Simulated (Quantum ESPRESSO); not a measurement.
## Cr2CuO4: which magnetic order is lowest

Wanted: the moments of Cr2CuO4 and the energy of each order that was tried.

Method: PBE with U = 3.5 eV on Cr d and U = 6 eV on Cu d (ortho-atomic projectors); plane waves with GBRV 1.5 PBE potentials, no spin-orbit coupling, in Quantum ESPRESSO 7.5.

This is a report of a sequence of runs, with most program output left out.

## (1) The structure

It takes space group I4_1/amd (No. 141, tetragonal). The conventional cell has a = 6.029 Å, b = 6.029 Å, c = 7.780 Å, α = 90.00°, β = 90.00°, γ = 90.00°. Nearest to Cr lie 6 O at 1.99 Å. Nearest to Cu lie 4 O at 1.96 Å. Nearest to O lie 1 Cu at 1.96 Å and 3 Cr at 1.99 Å. Farther neighbours and most contacts between anions are not listed.

The cell comes from the Crystallography Open Database.

## (2) Run 1, typed as ferro ++++++

The signs are those of the starting moments on the seeded atoms, the atoms that are given a moment.

Contents of pw.in:

```
&CONTROL
  calculation = 'scf'
  prefix = 'pwscf'
  outdir = './tmp'
  pseudo_dir = './pseudo'
  disk_io = 'nowf'
/
&SYSTEM
  ibrav = 0
  celldm(1) = 8
  nat = 14
  ntyp = 3
  ecutwfc = 40
  ecutrho = 280
  nbnd = 97
  occupations = 'smearing'
  smearing = 'fd'
  degauss = 0.00734986
  nspin = 2
  starting_magnetization(1) = 0.2143
  starting_magnetization(2) = 0.0526
  starting_magnetization(3) = 0
/
&ELECTRONS
  conv_thr = 2.8d-08
  electron_maxstep = 150
  mixing_beta = 0.3
/
ATOMIC_SPECIES
Cr     51.9961 cr_pbe_v1.5.uspp.F.UPF
Cu     63.5460 cu_pbe_v1.2.uspp.F.UPF
O      15.9990 o_pbe_v1.2.uspp.F.UPF
CELL_PARAMETERS alat
  -0.7120369929707    0.7120369929707    0.9189147604641
   0.7120369929707   -0.7120369929707    0.9189147604641
   0.7120369929707    0.7120369929707   -0.9189147604641
ATOMIC_POSITIONS crystal
Cr      0.8750000000    0.1250000000    0.7500000000
Cr      0.8750000000    0.6250000000    0.7500000000
Cr      0.3750000000    0.1250000000    0.2500000000
Cr      0.8750000000    0.1250000000    0.2500000000
Cu      0.5000000000    0.5000000000    0.0000000000
Cu      0.2500000000    0.7500000000    0.5000000000
O       0.6636700000    0.3787400000    0.2849300000
O       0.1287400000    0.3438100000    0.2150700000
O       0.0938100000    0.3787400000    0.7150700000
O       0.1287400000    0.9136700000    0.7849300000
O       0.0863300000    0.8712600000    0.2150700000
O       0.6212600000    0.3363300000    0.7150700000
O       0.6561900000    0.8712600000    0.7849300000
O       0.6212600000    0.9061900000    0.2849300000
K_POINTS automatic
6 6 6 0 0 0
HUBBARD {ortho-atomic}
U Cr-3d 3.5000
U Cu-3d 6.0000
```

Started as:

```bash
$ OMP_NUM_THREADS=1 mpirun -n 8 pw.x -nk 8 -in pw.in > pw.out
```

Wall time 4.1 min (8 MPI ranks of Arm Neoverse N1, shared host); peak memory 1.7 GiB.

Spin moment in the atom's sphere by atom:

```csv
atom,spin moment in the atom's sphere (μB)
Cr1,2.50
Cr2,2.50
Cr3,2.50
Cr4,2.50
Cu5,0.79
Cu6,0.79
O7,0.02
O8,0.02
O9,0.02
O10,0.02
O11,0.02
O12,0.02
O13,0.02
O14,0.02
```

Numbers from this step:

```yaml
smearing_term_ts: 0.006163 eV
magnetization: 13.99 μB
absolute_magnetization: 14.32 μB
final_state: ferromagnetic
```

## (3) Run 2, typed as antiferro +−+−+−

Contents of pw.in:

```
&CONTROL
  calculation = 'scf'
  prefix = 'pwscf'
  outdir = './tmp'
  pseudo_dir = './pseudo'
  disk_io = 'nowf'
/
&SYSTEM
  ibrav = 0
  celldm(1) = 8
  nat = 14
  ntyp = 5
  ecutwfc = 40
  ecutrho = 280
  nbnd = 90
  occupations = 'smearing'
  smearing = 'fd'
  degauss = 0.00734986
  nspin = 2
  starting_magnetization(1) = 0.2143
  starting_magnetization(2) = -0.2143
  starting_magnetization(3) = 0.0526
  starting_magnetization(4) = -0.0526
  starting_magnetization(5) = 0
/
&ELECTRONS
  conv_thr = 2.8d-08
  electron_maxstep = 150
  mixing_beta = 0.3
/
ATOMIC_SPECIES
Cr1    51.9961 cr_pbe_v1.5.uspp.F.UPF
Cr2    51.9961 cr_pbe_v1.5.uspp.F.UPF
Cu1    63.5460 cu_pbe_v1.2.uspp.F.UPF
Cu2    63.5460 cu_pbe_v1.2.uspp.F.UPF
O      15.9990 o_pbe_v1.2.uspp.F.UPF
CELL_PARAMETERS alat
  -0.7120369929707    0.7120369929707    0.9189147604641
   0.7120369929707   -0.7120369929707    0.9189147604641
   0.7120369929707    0.7120369929707   -0.9189147604641
ATOMIC_POSITIONS crystal
Cr1     0.8750000000    0.1250000000    0.7500000000
Cr2     0.8750000000    0.6250000000    0.7500000000
Cr1     0.3750000000    0.1250000000    0.2500000000
Cr2     0.8750000000    0.1250000000    0.2500000000
Cu1     0.5000000000    0.5000000000    0.0000000000
Cu2     0.2500000000    0.7500000000    0.5000000000
O       0.6636700000    0.3787400000    0.2849300000
O       0.1287400000    0.3438100000    0.2150700000
O       0.0938100000    0.3787400000    0.7150700000
O       0.1287400000    0.9136700000    0.7849300000
O       0.0863300000    0.8712600000    0.2150700000
O       0.6212600000    0.3363300000    0.7150700000
O       0.6561900000    0.8712600000    0.7849300000
O       0.6212600000    0.9061900000    0.2849300000
K_POINTS automatic
6 6 6 0 0 0
HUBBARD {ortho-atomic}
U Cr1-3d 3.5000
U Cr2-3d 3.5000
U Cu1-3d 6.0000
U Cu2-3d 6.0000
```

Run time: 7.4 min. Hardware: 8 MPI ranks; peak memory 2 GiB.

Spin moment in the atom's sphere by atom:

```
atom  spin moment in the atom's sphere (μB)
 Cr1                                   2.45
 Cr2                                  -2.45
 Cr3                                   2.45
 Cr4                                  -2.45
 Cu5                                   0.73
 Cu6                                  -0.73
  O7                                   0.05
  O8                                  -0.05
  O9                                   0.05
 O10                                  -0.05
 O11                                  -0.03
 O12                                   0.03
 O13                                  -0.03
 O14                                   0.03
```

Read from the output:

* smearing term TS: 0.001312 eV
* magnetization: 0 μB
* absolute magnetization: 14.14 μB
* final state: antiferromagnetic

## (4) Run 3 (antiferro ++−−+−)

pw.in, as its differences from that of step 3:

```diff
@@ -42,4 +42,4 @@
 Cr1     0.8750000000    0.1250000000    0.7500000000
-Cr2     0.8750000000    0.6250000000    0.7500000000
-Cr1     0.3750000000    0.1250000000    0.2500000000
+Cr1     0.8750000000    0.6250000000    0.7500000000
+Cr2     0.3750000000    0.1250000000    0.2500000000
 Cr2     0.8750000000    0.1250000000    0.2500000000
```

It took 11 min on 8 MPI ranks; peak memory 2.3 GiB.

Spin moment in the atom's sphere by atom:

| atom | spin moment in the atom's sphere (μB) |
| --- | --- |
| Cr1 | 2.45 |
| Cr2 | 2.45 |
| Cr3 | -2.45 |
| Cr4 | -2.45 |
| Cu5 | 0.74 |
| Cu6 | -0.74 |
| O7 | 0.05 |
| O8 | -0.03 |
| O9 | 0.03 |
| O10 | -0.05 |
| O11 | -0.03 |
| O12 | 0.03 |
| O13 | -0.05 |
| O14 | 0.05 |

This step gave:

* smearing term TS: 0.001430 eV
* magnetization: 0 μB
* absolute magnetization: 14.16 μB
* final state: antiferromagnetic

## (5) Start 4: ferri ++++−−

Contents of pw.in:

```
&CONTROL
  calculation = 'scf'
  prefix = 'pwscf'
  outdir = './tmp'
  pseudo_dir = './pseudo'
  disk_io = 'nowf'
/
&SYSTEM
  ibrav = 0
  celldm(1) = 8
  nat = 14
  ntyp = 3
  ecutwfc = 40
  ecutrho = 280
  nbnd = 95
  occupations = 'smearing'
  smearing = 'fd'
  degauss = 0.00734986
  nspin = 2
  starting_magnetization(1) = 0.2143
  starting_magnetization(2) = -0.0526
  starting_magnetization(3) = 0
/
&ELECTRONS
  conv_thr = 2.8d-08
  electron_maxstep = 150
  mixing_beta = 0.3
/
ATOMIC_SPECIES
Cr     51.9961 cr_pbe_v1.5.uspp.F.UPF
Cu     63.5460 cu_pbe_v1.2.uspp.F.UPF
O      15.9990 o_pbe_v1.2.uspp.F.UPF
CELL_PARAMETERS alat
  -0.7120369929707    0.7120369929707    0.9189147604641
   0.7120369929707   -0.7120369929707    0.9189147604641
   0.7120369929707    0.7120369929707   -0.9189147604641
ATOMIC_POSITIONS crystal
Cr      0.8750000000    0.1250000000    0.7500000000
Cr      0.8750000000    0.6250000000    0.7500000000
Cr      0.3750000000    0.1250000000    0.2500000000
Cr      0.8750000000    0.1250000000    0.2500000000
Cu      0.5000000000    0.5000000000    0.0000000000
Cu      0.2500000000    0.7500000000    0.5000000000
O       0.6636700000    0.3787400000    0.2849300000
O       0.1287400000    0.3438100000    0.2150700000
O       0.0938100000    0.3787400000    0.7150700000
O       0.1287400000    0.9136700000    0.7849300000
O       0.0863300000    0.8712600000    0.2150700000
O       0.6212600000    0.3363300000    0.7150700000
O       0.6561900000    0.8712600000    0.7849300000
O       0.6212600000    0.9061900000    0.2849300000
K_POINTS automatic
6 6 6 0 0 0
HUBBARD {ortho-atomic}
U Cr-3d 3.5000
U Cu-3d 6.0000
```

Run time: 3.9 min. Hardware: 8 MPI ranks; peak memory 1.7 GiB; 31 min of CPU time.

Numbers from this step:

```yaml
smearing_term_ts: 0.002726 eV
magnetization: 10 μB
absolute_magnetization: 14.19 μB
final_state: ferrimagnetic
largest_moment: 2.473 μB
```

## (6) Run 5 (ferri +++−+−)

Contents of pw.in:

```
&CONTROL
  calculation = 'scf'
  prefix = 'pwscf'
  outdir = './tmp'
  pseudo_dir = './pseudo'
  disk_io = 'nowf'
/
&SYSTEM
  ibrav = 0
  celldm(1) = 8
  nat = 14
  ntyp = 5
  ecutwfc = 40
  ecutrho = 280
  nbnd = 93
  occupations = 'smearing'
  smearing = 'fd'
  degauss = 0.00734986
  nspin = 2
  starting_magnetization(1) = 0.2143
  starting_magnetization(2) = -0.2143
  starting_magnetization(3) = 0.0526
  starting_magnetization(4) = -0.0526
  starting_magnetization(5) = 0
/
&ELECTRONS
  conv_thr = 2.8d-08
  electron_maxstep = 150
  mixing_beta = 0.3
/
ATOMIC_SPECIES
Cr1    51.9961 cr_pbe_v1.5.uspp.F.UPF
Cr2    51.9961 cr_pbe_v1.5.uspp.F.UPF
Cu1    63.5460 cu_pbe_v1.2.uspp.F.UPF
Cu2    63.5460 cu_pbe_v1.2.uspp.F.UPF
O      15.9990 o_pbe_v1.2.uspp.F.UPF
CELL_PARAMETERS alat
  -0.7120369929707    0.7120369929707    0.9189147604641
   0.7120369929707   -0.7120369929707    0.9189147604641
   0.7120369929707    0.7120369929707   -0.9189147604641
ATOMIC_POSITIONS crystal
Cr1     0.8750000000    0.1250000000    0.7500000000
Cr1     0.8750000000    0.6250000000    0.7500000000
Cr1     0.3750000000    0.1250000000    0.2500000000
Cr2     0.8750000000    0.1250000000    0.2500000000
Cu1     0.5000000000    0.5000000000    0.0000000000
Cu2     0.2500000000    0.7500000000    0.5000000000
O       0.6636700000    0.3787400000    0.2849300000
O       0.1287400000    0.3438100000    0.2150700000
O       0.0938100000    0.3787400000    0.7150700000
O       0.1287400000    0.9136700000    0.7849300000
O       0.0863300000    0.8712600000    0.2150700000
O       0.6212600000    0.3363300000    0.7150700000
O       0.6561900000    0.8712600000    0.7849300000
O       0.6212600000    0.9061900000    0.2849300000
K_POINTS automatic
6 6 6 0 0 0
HUBBARD {ortho-atomic}
U Cr1-3d 3.5000
U Cr2-3d 3.5000
U Cu1-3d 6.0000
U Cu2-3d 6.0000
```

Wall time 13 min (8 MPI ranks); peak memory 2.4 GiB; 1.7 h of CPU time.

Read from the output:

```
smearing term TS       : 0.002102 eV
magnetization          : 5.998 μB
absolute magnetization : 14.18 μB
final state            : ferrimagnetic
largest moment         : 2.472 μB
```

## (7) The states side by side

An order is kept where moments of 0.15 μB or more survive with the typed signs; meshes match where a doubled cell samples the same k points as the first cell.

Ferrimagnetic means that a moment over 0.15 μB on a transition or rare-earth metal, induced ones included, opposes the net moment. Orders:

```csv
start,final state,typed order kept,energy over the lowest (meV a seeded atom),largest site moment (μB),net moment (μB a cell of the first run),mesh matched,CPU time (s)
ferro ++++++,ferromagnetic,yes,63.57,2.499,13.99,yes,1975
antiferro +-+-+-,antiferromagnetic,yes,0,2.448,0,yes,3542
antiferro ++--+-,antiferromagnetic,yes,20.89,2.452,0,yes,5137
ferri ++++--,ferrimagnetic,yes,3.172,2.473,10,yes,1850
ferri +++-+-,ferrimagnetic,yes,18.56,2.472,5.998,yes,6215
```

## (8) Occupations of the corrected shells in the lowest state

Occupations of the Hubbard shells:

| block | type | shell | spin | electrons | occupation numbers |
| --- | --- | --- | --- | --- | --- |
| 1 | Cr1 | 3d | up | 3.561 | 0.295 0.312 0.980 0.985 0.989 |
| 1 | Cr1 | 3d | down | 0.5888 | 0.055 0.059 0.060 0.206 0.209 |
| 2 | Cr2 | 3d | up | 0.5888 | 0.055 0.059 0.060 0.206 0.209 |
| 2 | Cr2 | 3d | down | 3.561 | 0.295 0.312 0.980 0.985 0.989 |
| 3 | Cr1 | 3d | up | 3.561 | 0.295 0.312 0.980 0.985 0.989 |
| 3 | Cr1 | 3d | down | 0.5888 | 0.055 0.059 0.060 0.206 0.209 |
| 4 | Cr2 | 3d | up | 0.5888 | 0.055 0.059 0.060 0.206 0.209 |
| 4 | Cr2 | 3d | down | 3.561 | 0.295 0.312 0.980 0.985 0.989 |
| 5 | Cu1 | 3d | up | 4.944 | 0.986 0.987 0.989 0.990 0.992 |
| 5 | Cu1 | 3d | down | 4.204 | 0.260 0.983 0.984 0.987 0.990 |
| 6 | Cu2 | 3d | up | 4.204 | 0.260 0.983 0.984 0.987 0.990 |
| 6 | Cu2 | 3d | down | 4.944 | 0.986 0.987 0.989 0.990 0.992 |

## (9) What came out

| Property | Result |
| --- | --- |
| lowest state found | antiferromagnetic (from antiferro +-+-+-) |
| largest site moment | 2.45 μB |
| next state with moments | ferrimagnetic, 3.17 meV a seeded atom higher |

In words: This is the lowest of 5 collinear or spinless starts, no proof of the ground state. Energies are free energies at an electronic temperature of 1160 K, which lowers moments and differences where the moments are itinerant.

[Logs and program files are shortened in this print: banners, set-up blocks, solver, clock and traceback lines can be left out without a mark of their own.]

[Logs are printed without paths, hosts, clocks, repeated set-up lines and the standing remarks that a program may print on its own settings, such as how far it seeks lower states.]

[Hosts, paths, dates, database ids (printed as entryN), source tags and the programs' standing remarks are cut or masked in the printed files.]

[Where a cell is said to come from a database of computed structures, the database is the Materials Project.]
